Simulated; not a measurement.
# Charge state +1 of Mg_i (void) in AlN (F-43m), part 2 of 2

One charge state (+1) of a interstitial in AlN (F-43m), run in a cell of 54 host atoms with 1 Mg put in.

Plane-wave PAW DFT, r2SCAN; relaxation and single points of a defect supercell at fixed charge in a uniform background.

So far: Starting point; Geometry, r2SCAN.

## Step 3: Levels and charges at this geometry

Level of this step: plane-wave PAW DFT, r2SCAN; single point of a charged defect supercell on the structure relaxed with r2SCAN; PAW set soft_1.

The relaxed structure is kept and the sampling changed to a 2×2×2 shifted mesh. This run also reports how far each state near the gap is spread, and the spin density at the nuclei.

The sampling is now a 2×2×2 shifted mesh.

Contents of qp1_M1.point/input.yaml:

```yaml
crystal:
  checkpoint: "../qp1_M1.relax.run"
  host: checkpoint
total_charge: 1
basis:
  ecutwfc: 500
  xc_grid: 2
hamiltonian:
  xc: r2scan
  pseudopotentials: { kind: paw, paw: { folder: soft_1 } }
kpoints:
  mp_grid: { grid: [2, 2, 2], shift: [0.5, 0.5, 0.5] }
magnetization:
  spin_polarized: true
  initial_magnetization: 1
  spin_locking: { lock_magnetization: hard }
scf:
  occupations: { method: fermi_dirac, width: 0.01 }
  max_iter: 60
output:
  forces: true
  eigenvalues: true
  charged_corrections:
    epsilon: 4.64
    static_epsilon: 8.51
    defect_position: [0.166667, 0.833333, 0.833333]
  eigenstates: { localisation: true }
  populations: true
  efg: {}
checkpoint:
  read: "../qp1_M1.relax.run"
  write: "../qp1_M1.point.run"
  compress: false
  write_wavefunctions: false
  write_every: 100000
```

Started as:

```console
$ dft run input.yaml --threads 4 --pin off --max-ram 7536MiB --backend cpu --events-out ev --progress --plain --runs-dir out
```

Numbers of over 12 decimals in the logs are rounded to 6 here.

The log of the run:

```text
[...]
crystal.checkpoint: the structure is that of <dir>, a `relax` run, at its step 8: its result, under r2scan at a charge of 1 e; 55 atoms read, 0 with a starting moment; crystal.structure_sha256 for this input is
[...]
Crystal: 55 atoms, lattice volume = 563.102 Å³
Basis set: ecut = 500 eV, 14331 PW (Γ), exchange–correlation on 144×144×144 points (8 copies of the dense FFT grid, shifted against one another)
Bands: 168, of which v1, the nominal top of the filled ones, is band 113 counted from 1 (112 counted from 0)
Symmetry: 1 space group operations
[...]
k-points: 4 of 8 (time reversal used)
[...]
Stability of the state it starts from, as read at its close in the collinear treatment: not read, because the mixer in use, unlike msr1, does not test its closes by its own steps (another_mixer); its run was given moments
Starting moments: Σ|m| = 1 μB on 55 of 55 sites; this step starts from the density that it was given
[...]
SCF iter  11: F=-26997.238422 eV  HF=-26997.238422 eV  |F-HF|=1.86e-9  |Δ(HF+E_count)|=   5.87e-9  Δρ=1.36e-6 (↑1.36e-6 ↓1.34e-6)  dr2=2.75e-8  dr2_τ=2.97e-10  dr2_m=1.82e-10  M=1.000 μB ∫|m|=1.085 μB  ethr=3.40e-11  ⟨swp⟩=3.0  Hψ=2794  notcnv=0
SCF 1 converged in 11 iterations: F = -26997.238422 eV  dr2 = 2.75e-8
[...]
this state was not tested for a lower state beside it, because the mixer in use, unlike msr1, does not test its closes by its own steps (another_mixer; see scf.mixing.algorithm and scf.lower_state_search)
SCF converged after 11 iterations
Magnetization: 1.0000 μB (113.0000 up, 112.0000 down)
Absolute magnetization: 1.0829 μB (∫|ρ↑−ρ↓|, with the PAW one-centre terms)
[...]
Per-site moments (μB) at R_I (Å): [(0.00301356, 0.750717), (0.000779098, 0.752647), (0.00134493, 0.776091), [... 52 left out ...]
Free energy (F): -26997.238422 eV
[...]
Internal energy: -26997.238422 eV  (E = F + TS)
E sigma→0 (E₀):  -26997.238422 eV
Fermi energy:    11.096461 (↑ 11.302352, ↓ 9.053676) eV
[...]
--- Forces (eV/Å), atoms counted from 1 ---
  atom   1  Al     0.07435412    -0.09229839     0.14215514
  atom   2  N     -0.04773101    -0.01946809    -0.06310085
  [... 3 atoms left out ...]
  atom   6  N      0.00691080    -0.04645224     0.00702154
  [... 6 atoms left out ...]
  atom  13  Al     0.34167226    -0.25421343    -0.37776216
  atom  14  N     -0.44859049     0.06506571    -0.03306562
  [... 3 atoms left out ...]
  atom  18  N     -0.07018221     0.39924297    -0.06591248
  [... 4 atoms left out ...]
  atom  23  Al     0.13944857    -0.09348411     0.07734088
  [... 7 atoms left out ...]
  atom  31  Al     0.32089164     0.41836630     0.32250601
  [... 3 atoms left out ...]
  atom  35  Al    -0.37781194    -0.25723487     0.34333940
  atom  36  N     -0.03492744     0.06487700    -0.45145751
  [... 18 atoms left out ...]
  atom  55  Mg     0.21109967    -0.27762004     0.20496240
  max |Σ_I F_I| component: 2.05e-2 eV/Å
--- PAW observables at the nuclei: V_zz in 10²¹ V/m², potentials from the cell's mean, atoms counted from 1 ---
  atom   1  Al V_zz =    -3.533360   η = 0.7650   by run symmetry: allowed
            electrostatic potential = -1231.017951 V   contact ρ = 10108.708168 e/Å³   contact ρ_s (e/Å³): all electrons +0.057432, valence +0.055150
  [... 8 lines on atoms farther from the defect left out ...]
  atom   6  N  V_zz =    -0.926595   η = 0.0681   by run symmetry: allowed
[...]
atom  13  Al V_zz =    -3.536059   η = 0.9771   by run symmetry: allowed
[...]
atom  14  N  V_zz =    -0.888685   η = 0.1102   by run symmetry: allowed
[...]
atom  18  N  V_zz =    -0.858434   η = 0.1471   by run symmetry: allowed
[...]
atom  23  Al V_zz =    -3.534279   η = 0.7641   by run symmetry: allowed
[...]
atom  31  Al V_zz =    -3.500866   η = 0.9971   by run symmetry: allowed
[...]
atom  35  Al V_zz =    -3.544004   η = 0.9762   by run symmetry: allowed
[...]
atom  36  N  V_zz =    -0.891345   η = 0.1100   by run symmetry: allowed
[...]
atom  55  Mg V_zz =    -0.561253   η = 0.1272   by run symmetry: allowed
[...]
--- Charged-cell corrections in eV (Makov–Payne, q = +1.000 e, ε = 4.640 of the electrons, 8.510 with the ions) ---
[...]
E_corr1          = +0.542727  (monopole, q²α_M/2εL)
  F Makov-Payne    = n/a  (the rows are of the electrons' constant alone; dft place-levels tells what screens the charge)
[...]
--- Band table (eV; the first three rows and the last of 8) ---
[...]
[... further k-points left out ...]
--- Löwdin populations: 55 sites ---
  site symbol       q [e]    m [muB]
     0     Al      1.9608     0.0295
     1      N      6.0531     0.0025
  [... 3 atoms left out ...]
     5      N      6.0954     0.0026
  [... 6 atoms left out ...]
    12     Al      2.0084     0.0771
    13      N      6.0908     0.0163
  [... 3 atoms left out ...]
    17      N      6.0910     0.0157
  [... 4 atoms left out ...]
    22     Al      1.9608     0.0295
  [... 7 atoms left out ...]
    30     Al      2.0147     0.0817
  [... 3 atoms left out ...]
    34     Al      2.0087     0.0773
    35      N      6.0908     0.0163
  [... 18 atoms left out ...]
    54     Mg      8.2947     0.0050
  spilling = 0.008521 (of n_electrons = 225.000000)
```

Wall time 1.7 min (4 threads of Arm Neoverse V2, shared host); peak memory 3 GiB.

In the SCF lines HF is the Harris–Foulkes energy and dr2 the Hartree energy of the density residual, in eV; the loop may stop once dr2 is under the threshold and the program's other checks hold. Hψ counts applications of the Hamiltonian.

Under r2SCAN at a 2×2×2 shifted mesh the largest force component on this structure is 0.45 eV/Å, so it isn't at rest in these settings.

From eigenstates.tsv, first k-point; energies on the run's zero. The participation number counts the atoms that a state is spread over, of 55; bands count from 0.

| spin | band | energy (eV) | occupation | participation | largest share on | share |
| --- | --- | --- | --- | --- | --- | --- |
| down | 106 | 6.581 | 1.00 | 26.9 | N20 | 0.09 |
| down | 107 | 6.588 | 1.00 | 23.6 | N20 | 0.12 |
| down | 108 | 6.660 | 1.00 | 31.6 | N50 | 0.06 |
| down | 109 | 6.661 | 1.00 | 30.0 | N20 | 0.07 |
| down | 110 | 6.893 | 1.00 | 26.5 | N44 | 0.08 |
| down | 111 | 6.902 | 1.00 | 25.8 | N40 | 0.08 |
| down | 112 | 11.857 | 0.00 | 46.0 | Al31 | 0.04 |
| down | 113 | 11.963 | 0.00 | 49.5 | Al1 | 0.03 |
| down | 114 | 12.058 | 0.00 | 49.3 | Al13 | 0.03 |
| down | 115 | 12.159 | 0.00 | 53.4 | N6 | 0.03 |
| down | 116 | 12.653 | 0.00 | 46.4 | Al31 | 0.04 |
| up | 107 | 6.584 | 1.00 | 23.1 | N20 | 0.13 |
| up | 108 | 6.655 | 1.00 | 31.3 | N50 | 0.06 |
| up | 109 | 6.655 | 1.00 | 29.9 | N20 | 0.07 |
| up | 110 | 6.887 | 1.00 | 26.3 | N44 | 0.08 |
| up | 111 | 6.897 | 1.00 | 25.6 | N40 | 0.08 |
| up | 112 | 10.991 | 1.00 | 21.2 | Mg55 | 0.08 |
| up | 113 | 11.877 | 0.00 | 49.6 | Al1 | 0.03 |
| up | 114 | 11.964 | 0.00 | 50.3 | Al5 | 0.03 |
| up | 115 | 12.069 | 0.00 | 49.8 | Al11 | 0.03 |
| up | 116 | 12.391 | 0.00 | 50.2 | Al11 | 0.04 |
| up | 117 | 12.651 | 0.00 | 46.1 | Al31 | 0.04 |

Under r2SCAN at the first k-point of a 2×2×2 shifted mesh, the highest filled state is spin up, spread over 21 of 55 atoms, and the lowest empty one, 0.87 eV above it, is spin down, spread over 46 of 55 atoms.

Valence electrons by atom (Löwdin), nearest atoms first, with the excess over far atoms of the same element, which can also hold differences between inequivalent host sites (the log counts sites from 0):

| atom | distance from the centre (Å) | electrons | excess |
| --- | --- | --- | --- |
| Mg55 | 0.02 | 8.295 | - |
| N6 | 1.89 | 6.095 | 0.058 |
| N14 | 1.91 | 6.091 | 0.054 |
| N18 | 1.92 | 6.091 | 0.054 |
| N36 | 1.92 | 6.091 | 0.053 |
| Al13 | 2.34 | 2.008 | 0.128 |
| Al31 | 2.34 | 2.015 | 0.135 |
| Al35 | 2.35 | 2.009 | 0.129 |

The atoms' spheres hold 0.14 of the 1 μB, none over 0.02 μB.

Contact couplings A = (2/3) μ0 ge μB gN μN ρs / (2S h), for each element's most abundant magnetic isotope:

| atom | isotope | distance from the centre (Å) | contact spin density (e/Å³) | A (MHz) |
| --- | --- | --- | --- | --- |
| N36 | 14N | 1.92 | 0.398 | 19.1 |
| N14 | 14N | 1.91 | 0.398 | 19.0 |
| N18 | 14N | 1.92 | 0.386 | 18.5 |
| Al5 | 27Al | 2.39 | 0.0749 | 12.9 |
| N26 | 14N | 3.70 | 0.230 | 11.0 |
| N30 | 14N | 3.70 | 0.230 | 11.0 |
| N8 | 14N | 3.69 | 0.229 | 11.0 |
| Al31 | 27Al | 2.34 | 0.0590 | 10.2 |
| Al1 | 27Al | 2.38 | 0.0574 | 9.9 |
| Al23 | 27Al | 2.39 | 0.0574 | 9.9 |

From the caveats of place-levels on the r2SCAN run of this state at a 2×2×2 shifted mesh, each cut to its opening words:

- charge +1 (1 μB): how wide its charge is, is not read beside other atoms or cores, and a band state would take no correction
- charge +1 (1 μB): its alignment with the host at atomic sites is doubtful: the mean over the far sites moves by -0.0715 eV from their farther parts to their nearer, more than [...]
- charge +1 (1 μB): the host's ions (past the first shell or, of a walk that freed a part, those that it held) aren't shown at rest: they stand up to 0.076 Å off their sites, 2.39 [...]
- charge +1 (1 μB): flagged: stability check not made

## Step 4: Results

* charge: +1
* total moment: 1.00 μB, locked in the input
* energy gained in the first finished relaxation of this state as set up: 5.28 eV, from the start as set up
* largest displacement from the places given at the start: 0.20 Å
* neighbours of Mg55: N 1.90, N 1.91, N 1.91, N 1.91, Al 2.33, Al 2.34, Al 2.34, Al 2.39, Al 2.39 Å
* highest filled state at the first k-point: spin up, spread over 21 of 55 atoms
* lowest empty state at the first k-point: 0.87 eV above it, spin down, spread over 46 of 55 atoms

At charge +1 the cell relaxes by 5.28 eV from its start (a figure that depends in part on that start) in its first finished relaxation; after the last one (r2SCAN) atoms stand up to 0.20 Å from the places given at the start; at the first k-point the highest filled state is spread over 21 of 55 atoms and the lowest empty one lies 0.87 eV above it. place-levels (r2SCAN) holds charge +1 at 1 μB, and puts (+2/+1) at 3.66 eV and (+1/0) at 4.30 eV above the valence top, with a gap of 3.92 eV. The energy fell by 5.277 eV from the randomly displaced start; against the sites as typed, Al5 ends farthest off, by 0.20 Å, once the mean shift is taken out. Against a neutral run at the same places, place-levels reads the difference in charge as wide (2.89 Å where it is widest against the cell, wide from 1.31 Å); the carrier so read can be that of either run. Under r2SCAN the spin or a carrier reads as spread out; as far as it is, those hyperfine couplings shrink as the cell grows and aren't those of a centre alone. Limits: r2SCAN makes the gap too small and tends to spread out bound carriers; force components of up to 0.45 eV/Å remain in a run at the final settings.

[Logs are printed without paths, hosts, clocks, repeated set-up lines and the standing remarks that a program may print on its own settings, such as how far it seeks lower states.]

[Hosts, paths, dates, database ids (printed as entryN), source tags and the programs' standing remarks are cut or masked in the printed files.]

[A defect's name tells the site on which it was built; relaxed atoms can leave that site.]

[For some hosts the program warned that the k-mesh of the response run may be too coarse for force constants and the static dielectric constant; such warnings are not shown here.]
